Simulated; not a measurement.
# PbS (Galena, Fm-3m): modes against uniaxial strain along [110], part 2 of 2

Wanted: the shifts of the zone-centre modes of PbS (Galena, Fm-3m) with strain.

DFT PBE, scalar-relativistic, plane waves, PAW; PAW set soft_1.

So far, highest optical mode at the zone centre (no LO-TO term) (cm⁻¹): step 4 (modes at rest) 43.1; step 6 (strain 4 %) 44.7.

The database entry behind the starting cell differs from later determinations by our own check (about 0.1 % short), so it need not match the best structure at ambient conditions.

## Step 7: A member of the series: uniaxial strain of -4 % along [110]

The cell takes a uniaxial strain of -4 % along [110]. The strained length and the angles are held, while the rest of the cell and the atoms relax.

Contents of input.yaml:

```yaml
crystal:
  lattice:
    - [-0.085631323, 2.9700170432, 3.0088203331]
    - [2.9700170432, -0.085631323, 3.0088203331]
    - [2.8843857202, 2.8843857202, 0.0]
  atoms:
    - { symbol: S, position: [0.5, 0.5, 0.5] }
    - { symbol: Pb, position: [0.0, 0.0, 0.0] }
  conventional_axes: [[0, 0, 1], [1, -1, 0], [1, 1, -1]]
kpoints:
  mp_grid: { grid: [16, 16, 16] }
hamiltonian:
  xc: pbe
  pseudopotentials: { kind: paw, paw: { folder: soft_1 } }
scf:
  occupations: { method: gaussian, width: 0.02 }
output:
  forces: true
  stress: true
  eigenvalues: true
relax:
  adjacent_minimum: "off"
  f_tol: 0.001
  max_steps: 60
  cell: { stress_tol: 0.01, fix: [a, angles] }
```

Run with:

```sh
> dft run input.yaml --threads 4 --pin off --max-ram 10240MiB --backend cpu --events-out ev --progress --plain --runs-dir out
```

Elapsed: 63 s, on 4 threads of Intel Xeon at 2.50GHz (Skylake/Cascade Lake), shared host; peak memory 0.76 GiB; 3.9 min of CPU time.

Relaxation path:

```csv
step,energy less that of the first step (eV),largest force component (eV/Å),pressure (GPa),volume (Å³)
1,0.0000,0.0000,1.22,53.04
2,-0.0004,0.0000,0.71,53.49
3,-0.0005,0.0000,0.84,53.37
4,-0.0005,0.0000,0.85,53.36
5*,-0.0006,0.0000,0.85,53.36
```

Relaxation steps marked * repeat the geometry before them on a plane-wave basis chosen anew for their cell, so energy and pressure can jump there.

The run keeps the 8 symmetry operations that it works with, so distortions that break them were not tested.

```csv
"conventional cell, symmetrised",before,after,change
a (Å),4.079,4.079,-0.0 %
b (Å),4.321,4.347,+0.6 %
c (Å),6.018,6.019,+0.0 %
volume (Å³/atom),26.52,26.68,+0.6 %
```

Final coordinates:

```
S Pb
1.0
    -0.09453    2.97892    3.00965
     2.97892   -0.09453    3.00965
     2.88439    2.88439    0.00000
S Pb
1 1
Direct
  0.50000 0.50000 0.50000
  0.00000 0.00000 0.00000
```

This step gave:

```yaml
pressure: 0.8500 GPa
volume_per_atom: 26.68 Å³
gap_on_the_k_mesh: 0.1396 eV
```

The forces vanish by symmetry.

The cell grew by 0.6 % in volume.

## Step 8: Modes of this member: uniaxial strain of -4 % along [110]

The zone-centre modes follow for uniaxial strain of -4 % along [110].

input.yaml, the sections that differ from step 7:

```yaml
crystal:
  lattice:
    - [-0.0945293395, 2.9789150597, 3.0096504907]
    - [2.9789150597, -0.0945293395, 3.0096504907]
    - [2.8843857202, 2.8843857202, 0.0]
  atoms:
    - { symbol: S, position: [0.5, 0.5, 0.5] }
    - { symbol: Pb, position: [0.0, 0.0, 0.0] }
output:
  eigenvalues: true
phonons:
  method: dfpt
# kpoints, hamiltonian, scf: as in step 7
# relax: removed
```

Wall time 2.7 min (4 threads); peak memory 2.2 GiB; 9.4 min of CPU time.

Numbers from this step:

```yaml
sum_rule_residual_before_enforcement: 6.65e-5 eV/Å²
highest_optical_mode_at_the_zone_centre_no_lo_to_term: 80.06 cm⁻¹
lowest_optical_zone_centre_mode: 29.68 cm⁻¹
```

Without the LO-TO term. Patterns of degenerate modes are one choice out of their space. Modes at Γ, with each element's share of the kinetic energy:

```csv
mode,frequency (cm⁻¹),symmetry,S %,Pb %
1,0.0,acoustic,13,87
2,0.0,acoustic,13,87
3,0.0,acoustic,13,87
4,29.7,B2u,87,13
5,37.8,B1u,87,13
6,80.1,B3u,87,13
```

Displacements in mode 4 (29.7 cm⁻¹), the largest set to 1:
```
S1   1.00 -1.00  0.00
Pb2 -0.15  0.15  0.00
```

Displacements in mode 6 (80.1 cm⁻¹), the largest set to 1:
```
S1   1.00  1.00  0.00
Pb2 -0.15 -0.15  0.00
```

Without the LO-TO term the lowest optical mode is real, 29.7 cm⁻¹, and the highest lies at 80.1 cm⁻¹.

## Step 9: All members side by side

The members are set side by side, also those not shown above.

Stress is positive in compression; energies are extrapolated to zero smearing, and E0 is that at rest; imaginary frequencies occur in the series; the edges not held and the atoms are relaxed in each cell. State of the crystal along the series:

```csv
strain (%),stress along the axis (GPa),free strain along [-110] (%),free strain along [001] (%),E - E0 (meV/atom),gap on mesh (eV)
-4,2.55,2.292,0.1691,8.697,0.1396
-3,1.9,1.7,0.1415,4.851,0.2376
-2,1.258,1.12,0.1039,2.138,0.3306
-1,0.6249,0.5525,0.05659,0.5299,0.4183
0,-8.43e-4,0,0,0,0.5005
1,-0.617,-0.5403,-0.06651,0.5219,0.4455
2,-1.225,-1.065,-0.1419,2.067,0.3888
3,-1.823,-1.578,-0.2225,4.607,0.3309
4,-2.411,-2.072,-0.3133,8.116,0.2725
```

Without the LO-TO term; optical modes are counted from below at rest and tracked from member to member by their patterns, and modes that stay within 0.3 cm⁻¹ of each other stand once; labels, where given, are those at rest; imaginary frequencies occur in the series; the edges not held and the atoms are relaxed in each cell. Optical modes along the series:

```csv
strain (%),"optical mode 1 T1u, moving along [110] (cm⁻¹)","optical mode 2 T1u, moving along [001] (cm⁻¹)","optical mode 3 T1u, moving along [-110] (cm⁻¹)"
-4,80.06,37.76,29.68
-3,73.36,39.52,35.08
-2,65.39,40.97,38.84
-1,55.67,42.15,41.44
0,43.09,43.09,43.09
1,23.69,43.84,44
2,-27.99,44.37,44.17
3,-46.54,44.62,43.73
4,-59.85,44.72,42.58
```

Value and slope at zero strain of a cubic (a lower polynomial where under five rows exist) through the rows within 2 % of rest. Slopes at rest:

```csv
mode,frequency (cm⁻¹),shift per percent of strain (cm⁻¹),shift per GPa of compressive stress (cm⁻¹)
"optical mode 2 T1u, moving along [001]",43.1,0.84,-1.36
"optical mode 3 T1u, moving along [-110]",43.1,1.26,-2.03
```

## Step 10: Summary of results

- members: 9
- highest optical mode at the zone centre (no LO-TO term), at rest: 43.09 cm⁻¹
- Young’s modulus along [110]: 62.1 GPa
- optical mode 2 T1u, moving along [001], shift per percent: 0.84 cm⁻¹
- optical mode 3 T1u, moving along [-110], shift per percent: 1.26 cm⁻¹

The stress changes by 0.62 GPa for each percent, a Young’s modulus of 62 GPa along [110]. For each percent the free edges respond with -0.55 % along [-110] and -0.06 % along [001]. The strain lowers the symmetry: the level at 43.1 cm⁻¹ splits, into 80.1, 37.8 and 29.7 cm⁻¹ at -4 %. Within 2 % of rest optical mode 2 T1u, moving along [001] and optical mode 3 T1u, moving along [-110] bend away from a straight line, so a single slope holds only near rest. A mode is imaginary at strain (%) 2, 3 and 4, where this structure is not a minimum. The gap on the mesh falls to 0.14 eV within the series. These are harmonic frequencies at zero temperature: anharmonic shifts, linewidths and thermal expansion are left out. Spin-orbit coupling is left out, which can matter for the heavy elements here. Only the zone centre was solved, so an instability at another wavevector cannot show here.

[Logs are printed without paths, hosts, clocks, repeated set-up lines and the standing remarks that a program may print on its own settings, such as how far it seeks lower states.]

[Hosts, paths, dates, database ids (printed as entryN), source tags and the programs' standing remarks are cut or masked in the printed files.]
